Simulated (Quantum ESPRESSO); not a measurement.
# Angle-resolved view of monolayer P

Aim: the bands that angle-resolved photoemission would see on monolayer P, and the vacuum level.

Calculated with Quantum ESPRESSO 7.5; DFT, PBEsol, plane waves, ultrasoft GBRV pseudopotentials, scalar-relativistic.

Report form: the programs' logs are mostly left out.

**1. Starting point**

The cell holds 4 atoms: 4 P. Its edges and angles: a = 4.379 Å, b = 3.316 Å, c = 17.131 Å, α = 90.0°, β = 90.0°, γ = 90.0°. It derives from P. How the cell was made: sheets cut from a layered crystal; 1 sheet. Regions: L1, 2 atoms (2 P); L2, 2 atoms (2 P). Vacuum lies along c.

**2. Relaxation**

The cut or typed positions aren't at rest, and spectra shift with geometry, so the relaxation comes first. A dispersion term is on.

relax.in

```
&control
  calculation = 'relax'
  prefix = 'pes'
  outdir = './tmp'
  pseudo_dir = './pp'
  tprnfor = .true.
  nstep = 45
  forc_conv_thr = 0.00117
/
&system
  ibrav = 0
  nat = 4
  ntyp = 1
  ecutwfc = 40.0
  ecutrho = 200.0
  occupations = 'smearing'
  nbnd = 18
  smearing = 'fd'
  degauss = 0.00147
  vdw_corr = 'dft-d3'
  dftd3_version = 4
/
&electrons
  conv_thr = 2.4e-08
  mixing_beta = 0.3
  electron_maxstep = 120
  mixing_mode = 'local-TF'
/
&ions
/
ATOMIC_SPECIES
P 30.9738 p_pbesol_v1.5.uspp.F.UPF
CELL_PARAMETERS angstrom
 4.379300000 0.000000000 0.000000000
 0.000000000 3.316400000 0.000000000
 0.000000000 0.000000000 17.130768160
ATOMIC_POSITIONS crystal
P 0.419320000 0.000000000 0.562191261
P 0.080680000 0.500000000 0.562191261
P 0.919320000 0.500000000 0.437808739
P 0.580680000 0.000000000 0.437808739
K_POINTS automatic
6 6 1 0 0 0
```

Command:

```bash
$ OMP_NUM_THREADS=1 mpirun -n 4 pw.x -nk 4 -in relax.in > relax.out
```

The job ended after 49 s (4 MPI ranks of Intel Xeon Platinum 8375C at 2.90GHz (Ice Lake), shared host).

The steps of the relaxation:

```
step  energy less that of the first step (eV)  largest force (eV/Å)
   1                                   0.0000                0.1288
   2                                  -0.0012                0.0882
   3                                  -0.0019                0.0437
   4                                  -0.0022                0.0070
```

The relaxed structure:

```cif
data_structure
_symmetry_space_group_name_H-M 'P 1'
_symmetry_Int_Tables_number 1
_cell_length_a 4.3793
_cell_length_b 3.3164
_cell_length_c 17.1308
_cell_angle_alpha 90.000
_cell_angle_beta 90.000
_cell_angle_gamma 90.000
_cell_volume 248.80
loop_
_atom_site_label
_atom_site_type_symbol
_atom_site_fract_x
_atom_site_fract_y
_atom_site_fract_z
_atom_site_occupancy
P1 P 0.41883 0.00000 0.56172 1
P2 P 0.08117 0.50000 0.56172 1
P3 P 0.91883 0.50000 0.43828 1
P4 P 0.58117 0.00000 0.43828 1
```

A gap read on the k-mesh alone can miss the band edges.

This step gave:

```yaml
free_energy: -842.8491 eV
fermi_energy: -0.8847 eV
gap_on_the_k_mesh: 0.7098 eV
```

The relaxation ends 0.5 meV an atom lower, with a largest force of 0.0070 eV/Å.

**3. Self-consistent run**

The self-consistent run comes first.

scf.in

```
&control
  calculation = 'scf'
  prefix = 'pes'
  outdir = './tmp'
  pseudo_dir = './pp'
  tprnfor = .true.
/
&system
  ibrav = 0
  nat = 4
  ntyp = 1
  ecutwfc = 40.0
  ecutrho = 200.0
  occupations = 'smearing'
  nbnd = 18
  smearing = 'fd'
  degauss = 0.00147
/
&electrons
  conv_thr = 2.4e-08
  mixing_beta = 0.3
  electron_maxstep = 120
  mixing_mode = 'local-TF'
/
ATOMIC_SPECIES
P 30.9738 p_pbesol_v1.5.uspp.F.UPF
CELL_PARAMETERS angstrom
 4.379300180 0.000000000 0.000000000
 0.000000000 3.316400230 0.000000000
 0.000000000 0.000000000 17.130766900
ATOMIC_POSITIONS crystal
P 0.418834220 0.000000000 0.561716790
P 0.081165780 0.500000000 0.561716790
P 0.918834220 0.500000000 0.438283210
P 0.581165780 0.000000000 0.438283210
K_POINTS automatic
6 8 1 0 0 0
```

Command:

```bash
$ OMP_NUM_THREADS=1 mpirun -n 4 pw.x -nk 4 -in scf.in > scf.out
```

The job ended after 19 s (4 MPI ranks).

Numbers from this step:

```yaml
free_energy: -842.1620 eV
fermi_energy: -0.8845 eV
gap_on_the_k_mesh: 0.7100 eV
```

**4. Planar potential and vacuum level**

pp.x writes the bare plus Hartree potential and average.x takes its planar mean, whose flat part in the vacuum is the vacuum level.

pp.in

```
&inputpp
  prefix = 'pes'
  outdir = './tmp'
  filplot = 'v.dat'
  plot_num = 11
/
```

average.in

```
1
v.dat
1.0
400
3
3.779
```

Command:

```bash
$ OMP_NUM_THREADS=1 pp.x -in pp.in > pp.out
$ OMP_NUM_THREADS=1 average.x < average.in > average.out
```

It took 2.7 s on 1 MPI rank.

Numbers from this step:

| Quantity | Value |
| --- | --- |
| ionisation potential, upper face | 4.903 eV |
| upper vacuum level less the lowest empty level (Kohn–Sham affinity) | 4.193 eV |
| ionisation potential, lower face | 4.903 eV |

From the valence-band maximum. Planar mean, electrostatic potential against z:

```
z (Å)  planar mean, electrostatic potential (eV)
    0                                       4.90
    1                                       4.90
    2                                       4.90
    3                                       4.90
    4                                       4.90
    5                                       4.87
    6                                       4.25
    7                                      -7.21
    8                                      -8.53
    9                                      -5.10
   10                                      -11.1
   11                                       3.93
   12                                       4.86
   13                                       4.90
   14                                       4.90
   15                                       4.90
   16                                       4.90
   17                                       4.90
```

**5. Projected DOS and spectra**

projwfc.x splits the states by atom and shell, which the spectra need, since each shell has its own cross section.

projwfc.in

```
&projwfc
  prefix = 'pes'
  outdir = './tmp'
  filpdos = 'pes'
  ngauss = 0
  degauss = 0.00882
  DeltaE = 0.05
  Emin = -30.88
  Emax = 11.12
/
```

Command:

```bash
$ OMP_NUM_THREADS=1 mpirun -n 4 projwfc.x -in projwfc.in > projwfc.out
```

Run time: 1.3 s. Hardware: 4 MPI ranks; 4.6 s of CPU time.

This step gave:

- zero of energy: valence-band maximum
- gap from the DOS mesh: 0.71 eV
- share of occupied states in no projected shell: 0.0164 of the occupied states in the window

The DOS has structure finer than the step of the table below, so its rows give means over 0.5 eV, whole bins alone (the curve runs from -15.6 to 4.98 eV). Peaks (eV: height): total -9.22: 3.63, -3.42: 4.14, 1.78: 3.48, 2.48: 4.50, 2.88: 3.81, 3.68: 4.46, 4.48: 4.53; P 3p -5.12: 2.86, -3.42: 3.59, -1.62: 2.7, 1.78: 2.59, 2.48: 3.31, 2.88: 2.78, 3.68: 3.27; P 3s -14.52: 1.10, -13.12: 1.17, -12.52: 2.11, -12.02: 1.35, -9.82: 1.26, -9.22: 2.19, -8.52: 1.21.

The DOS by E, zero at the valence-band maximum; means over each step; values in states/eV/cell:

```
E (eV)   total    P 3p    P 3s
 -15.0   0.698   0.122   0.575
 -14.5   0.932   0.226   0.704
 -14.0   0.798   0.212   0.584
 -13.5   0.925   0.265   0.658
 -13.0   0.902   0.237   0.662
 -12.5    1.79   0.473    1.31
 -12.0    1.28   0.324   0.947
 -11.5   0.406   0.113   0.291
 -11.0   0.317   0.104   0.211
 -10.5   0.362   0.137   0.222
 -10.0   0.944   0.368   0.564
  -9.5    1.76   0.670    1.08
  -9.0    1.11   0.433   0.670
  -8.5    1.11   0.486   0.613
  -8.0   0.536   0.225   0.306
  -7.5   0.785   0.396   0.378
  -7.0  0.0462  0.0204  0.0252
  -6.5   0.844   0.515   0.314
  -6.0    1.72    1.51   0.177
  -5.5    1.58    1.46  0.0875
  -5.0    2.62    2.35   0.216
  -4.5    1.74    1.32   0.390
  -4.0    1.81    1.48   0.294
  -3.5    2.74    2.41   0.282
  -3.0    2.48    2.21   0.217
  -2.5    1.17    1.05  0.0920
  -2.0    2.42    2.05   0.307
  -1.5    2.84    2.38   0.387
  -1.0    2.23    1.88   0.288
  -0.5   0.652   0.549  0.0801
   0.0   0.355   0.309  0.0307
   0.5  0.0755  0.0597  0.0108
   1.0   0.860   0.652   0.114
   1.5    2.19    1.54   0.339
   2.0    2.31    1.71   0.306
   2.5    3.90    2.81   0.431
   3.0    3.37    2.49   0.299
   3.5    2.98    2.26   0.212
   4.0    1.68    1.19   0.129
   4.5    3.23    1.66   0.143
```

This run's widths, added to any smearing of the DOS itself: Gaussian 0.1 eV, Lorentzian 0.1 eV plus 0.05 an eV of depth. The intensity by binding energy, zero at the valence-band maximum; values in % of the maximum within 13 eV:

```
binding energy (eV)  21.2 eV  60 eV  150 eV  1486.7 eV  8047.8 eV
                 -1     1.38   1.57    1.54       1.38      0.998
                  0     17.0   16.8    16.9       11.5       6.32
                  1     72.5   74.7    74.3       56.7       35.8
                  2     81.0   83.4    82.9       63.1       39.6
                  3     85.3   83.8    84.1       56.8       31.1
                  4     63.1   67.5    66.7       55.3       37.6
                  5     78.8   77.9    78.1       53.4       29.7
                  6     50.6   52.3    52.0       39.7       25.0
                  7     10.6   16.0    15.0       20.1       18.3
                  8     15.7   29.9    27.3       44.7       43.5
                  9     22.8   47.9    43.2       75.7       75.1
                 10     17.5   39.2    35.3       63.0       62.9
                 11     5.81   22.4    20.0       37.9       38.4
                 12        -   46.4    40.9       82.4       84.8
                 13        -   43.8    38.6       77.9       80.2
                 14        -   34.8    30.6       62.1       63.9
                 15        -   24.3    21.2       44.8       46.6
```

Maxima picked by a test of local sharpness, so broad peaks and shoulders can be missing; peaks within 0.45 eV of a curve's cut are left out. Valence peaks, by row, the first 40 of 47 rows:

```
photon energy (eV)  binding energy (eV)  height (% of the maximum within 13 eV)  main shell  its share (%)
              21.2                 9.29                                   29.05        P 3p          75.58
              21.2                 8.59                                   21.64        P 3p          78.85
              21.2                 7.64                                    18.3        P 3p          83.22
              21.2                 5.79                                   58.55        P 3p          97.85
              21.2                 5.09                                   80.45        P 3p          97.85
              21.2                 4.04                                   63.63        P 3p          96.02
              21.2                 3.39                                     100        P 3p          97.41
              21.2                 1.59                                   95.33        P 3p          96.64
              21.2               0.0904                                   20.35        P 3p           97.6
                60                12.44                                   54.62        P 3s          79.64
                60                 9.29                                   62.47        P 3s          68.98
                60                 8.59                                   42.87        P 3s          64.94
                60                 7.64                                   32.03        P 3s          58.29
                60                 5.79                                   57.54        P 3p          86.54
                60                 5.09                                   78.81        P 3p          86.76
                60                 4.04                                   68.18        P 3p          77.84
                60                 3.39                                     100        P 3p          84.57
                60                 1.59                                   98.94        P 3p          80.83
                60               0.0904                                   20.24        P 3p          85.28
               150                12.44                                   48.11        P 3s          76.22
               150                 9.29                                   56.25        P 3s          64.56
               150                 8.59                                   38.93        P 3s          60.29
               150                 7.64                                   29.48        P 3s          53.38
               150                 5.79                                   57.75        P 3p          88.69
               150                 5.09                                   79.13        P 3p          88.89
               150                 4.04                                   67.33        P 3p          81.08
               150                 3.39                                     100        P 3p          86.99
               150                 1.59                                   98.26        P 3p          83.73
               150               0.0904                                   20.27        P 3p          87.61
              1487                12.44                                   97.16        P 3s          94.85
              1487                 9.29                                     100        P 3s          91.28
              1487                 8.59                                   65.75        P 3s          89.71
              1487                 7.64                                   45.56        P 3s           86.8
              1487                 5.94                                   39.83        P 3p          51.93
              1487                 4.44                                   59.71        P 3s          63.98
              1487                 3.39                                   70.75        P 3p          53.79
              1487                 1.59                                   76.17        P 3s          52.76
              1487               0.1404                                   14.23        P 3p          53.54
              8048                12.44                                     100        P 3s          99.24
              8048                 9.29                                   99.62        P 3s          98.67
```

Shapes are the site's partial DOS without matrix elements, which overweights lines from ligand s bands. Intensity against emission energy less the core level's binding energy, zero at the valence-band maximum; read off at these points; values in % of the unpolarised maximum:

```
emission energy less the core level's binding energy (eV)  P K-beta  P K-beta, E along x  P K-beta, E along y  P K-beta, E along z  P L2,3
                                                   -15.50      3.73                 3.79                 3.43                 3.96    22.3
                                                   -15.00      6.12                 6.37                 5.71                 6.29    46.2
                                                   -14.50      8.41                 9.06                 8.45                 7.71    58.6
                                                   -14.00      10.2                 11.4                 10.9                 8.38    62.9
                                                   -13.50      11.9                 13.2                 13.5                 9.14    71.3
                                                   -13.00      13.2                 14.7                 15.0                 9.93    78.9
                                                   -12.50      14.6                 14.6                 18.1                 11.2    99.3
                                                   -12.00      13.5                 12.0                 18.0                 10.5    84.3
                                                   -11.50      11.0                 9.24                 15.4                 8.45    49.8
                                                   -11.00      10.5                 8.41                 15.3                 7.74    36.5
                                                   -10.50      12.4                 10.1                 18.3                 8.80    36.9
                                                   -10.00      18.0                 15.5                 25.5                 12.9    61.3
                                                    -9.50      23.7                 23.7                 27.6                 19.9    92.7
                                                    -9.00      23.0                 26.0                 21.1                 21.8    73.8
                                                    -8.50      20.9                 23.2                 19.8                 19.6    60.3
                                                    -8.00      19.2                 20.1                 19.8                 17.6    41.8
                                                    -7.50      19.6                 22.1                 16.8                 19.8    37.7
                                                    -7.00      20.3                 21.4                 19.5                 20.1    16.2
                                                    -6.50      34.0                 34.7                 35.7                 31.5    30.2
                                                    -6.00      56.4                 56.9                 69.7                 42.5    21.5
                                                    -5.50      71.6                 71.2                 85.7                 57.9    14.8
                                                    -5.12      82.8                 82.5                 92.8                 73.0    22.6
                                                    -5.00      83.1                 83.2                 91.6                 74.5    24.6
                                                    -4.50      74.6                 75.6                 77.7                 70.3    39.8
                                                    -4.00      77.1                 78.7                 74.8                 77.7    33.7
                                                    -3.50      94.9                  104                 90.8                 90.3    32.3
                                                    -3.42      97.9                  108                 92.3                 93.4    34.8
                                                    -3.32      99.8                  111                 91.8                 96.6    34.1
                                                    -3.00      92.6                  102                 82.3                 93.6    25.7
                                                    -2.50      73.6                 78.7                 64.3                 77.7    13.4
                                                    -2.00      88.5                 87.0                 62.3                  116    34.9
                                                    -1.62      96.5                 97.0                 49.7                  143    43.7
                                                    -1.50      95.2                 93.9                 43.7                  148    41.9
                                                    -1.42      93.5                 91.4                 39.6                  149    39.6
                                                    -1.00      77.1                 78.3                 23.2                  130    32.1
                                                    -0.50      41.2                 42.7                 12.4                 68.4    9.98
                                                     0.00      21.8                 21.3                 6.04                 38.0    4.94
                                                     0.50      9.29                 9.08                 3.93                 14.9   0.896
                                                     1.00      5.43                 5.46                 2.90                 7.92   0.686
```

Sums over each group's atoms; left-over states aren't shared out by site. Site centres, by row:

```
  group  element  shell  occupied states  centre of occupied part (eV)  centre up to the window's top (eV)
layer 1        P     3s            3.258                         -9.59                              -7.941
layer 1        P     3p            6.572                        -4.684                              -1.953
layer 2        P     3s            3.258                         -9.59                              -7.941
layer 2        P     3p            6.572                        -4.684                              -1.953
```

The spectra weight each projected shell by its atomic cross section (Dirac–Hartree–Slater) and angular factor, for linear light with the analyser at 0° from the polarisation. Broadening, on top of any smearing of the DOS itself: a Gaussian of 0.1 eV and a Lorentzian of 0.1 eV plus 0.05 times the binding energy (full widths). Each atom is damped by exp[−depth/(λ cos θ)], θ = 60° from the normal, λ from the universal curve. Curves are cut 10 eV under the photon energy, above any shell that the free atom's threshold puts out of reach, or at the lower edge of the window: 11.2 eV at 21.2 eV, 15.6 eV at 60 eV, 15.6 eV at 150 eV, 15.6 eV at 1486.7 eV and 15.6 eV at 8047.8 eV. Dipole terms alone, which is rough above 3 keV; no background, satellites or final-state effects.

Share of each shell in the spectrum's area (%), by photon energy:

```
shell  21.2 eV  60 eV  150 eV  1486.7 eV  8047.8 eV
 P 3s      6.0   41.2    36.5       76.7       95.9
 P 3p     94.0   58.8    63.5       23.3        4.1
```

[end of part 1 of 2]

[Logs are printed without paths, hosts, clocks, repeated set-up lines and the standing remarks that a program may print on its own settings, such as how far it seeks lower states.]

[Hosts, paths, dates, database ids (printed as entryN), source tags and the programs' standing remarks are cut or masked in the printed files.]

[Maps of the electrostatic potential energy from the unnamed code leave out the sawtooth potential of an applied field or a dipole correction, so their vacuum need not be flat; work functions include it.]
